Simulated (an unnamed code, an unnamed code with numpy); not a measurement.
## Al2O3: Seebeck coefficient, 600 K against p-type doping, fitted and tested on a withheld row

System: Al2O3, 4 Al and 6 O in the cell, space group Cmcm. Cell as run: a = 4.632, b = 4.632, c = 6.930 Å, angles 90.0, 90.0, 146.6°, 10 atoms. From the study “Al2O3: band edges, effective masses and transport”.

Method: DFT PBEsol, scalar-relativistic, plane waves, PAW; PAW set soft_1 (unnamed code). Settings shared by all rows: cutoff 600 eV. Semilocal functionals usually give gaps that are too small, and light masses that are too light along with them.

Boltzmann transport in rigid bands with a constant relaxation time, without phonon drag. Mean of the diagonal.

Computed values, one withheld:

```csv
p-type doping (cm⁻³),"Seebeck coefficient, 600 K (μV/K)"
1.000e17,886.1
1.000e18,?
3.000e18,593.1
1.000e19,489.5
3.000e19,395.3
1.000e20,293.3
3.000e20,203.9
1.000e21,118.8
```

What Seebeck coefficient, 600 K should the row at p-type doping = 1.000e18 cm⁻³ hold? Fit a suitable law to the other rows.

**Law.** For a non-degenerate semiconductor the Seebeck coefficient moves by (k/e) ln 10 = 198 μV/K for each decade of carriers, a straight line in log10 n. Only rows with |S| over 200 μV/K (a picked bound, near the onset of degeneracy) and past any maximum of |S| are used. In symbols, S = c0 + c1 log10 n, with Seebeck coefficient, 600 K in μV/K.

**Fit.** Least squares on 6 rows: the means are 19.0718 for log10 n and 476.867 for the value; the sums about the means are Sxx = 7.65163 and Sxy = -1504.9. So c1 = Sxy/Sxx = -196.677 and c0 = 476.867 − c1 × 19.0718 = 4227.87.

```csv
p-type doping (cm⁻³),log10 n,computed,fit,computed − fit
1.000e17,17,886.1,884.36,1.74
3.000e18,18.477,593.1,593.87,-0.77
1.000e19,19,489.5,491.01,-1.51
3.000e19,19.477,395.3,397.19,-1.89
1.000e20,20,293.3,294.33,-1.03
3.000e20,20.477,203.9,200.52,3.38
```

The slope is -197 μV/K a decade, 99 % of the non-degenerate 198.

**Prediction.** At p-type doping = 1.000e18 cm⁻³, log10 n = 18, so the law predicts 687.68 μV/K. The computed value is 687.7 μV/K, within one unit of its last digit of the prediction. The row lies between fitted rows, so this is an interpolation. The miss is of the size of the rounding of the printed values.

Wall times in the study that this comes from, which may hold more runs than are used here (unnamed code, PBEsol, Al2O3, 10 atoms, k-mesh 8×8×4, cutoff 600 eV), all on 4 threads of Arm Neoverse V1, shared host:

| run | dense mesh | runs | wall time |
| --- | --- | --- | --- |
| SCF | – | 1 | 5.2 s |
| cell relaxation | – | 2 | 8.9 to 34 s each |
| SCF, dense-mesh levels and bands, from a saved state | 12×12×6 | 1 | 14 s |
| SCF and states at listed k-points, from a saved state | – | 1 | 9.1 s |

Each time is that of one step. Some steps read the files of earlier runs, which need not all be listed here.

[Launcher and loader lines and one remark on files are left out of these logs.]

[Logs are printed without paths, hosts, clocks, repeated set-up lines and the standing remarks that a program may print on its own settings, such as how far it seeks lower states.]

[Hosts, paths, dates, database ids (printed as entryN), source tags and the programs' standing remarks are cut or masked in the printed files.]
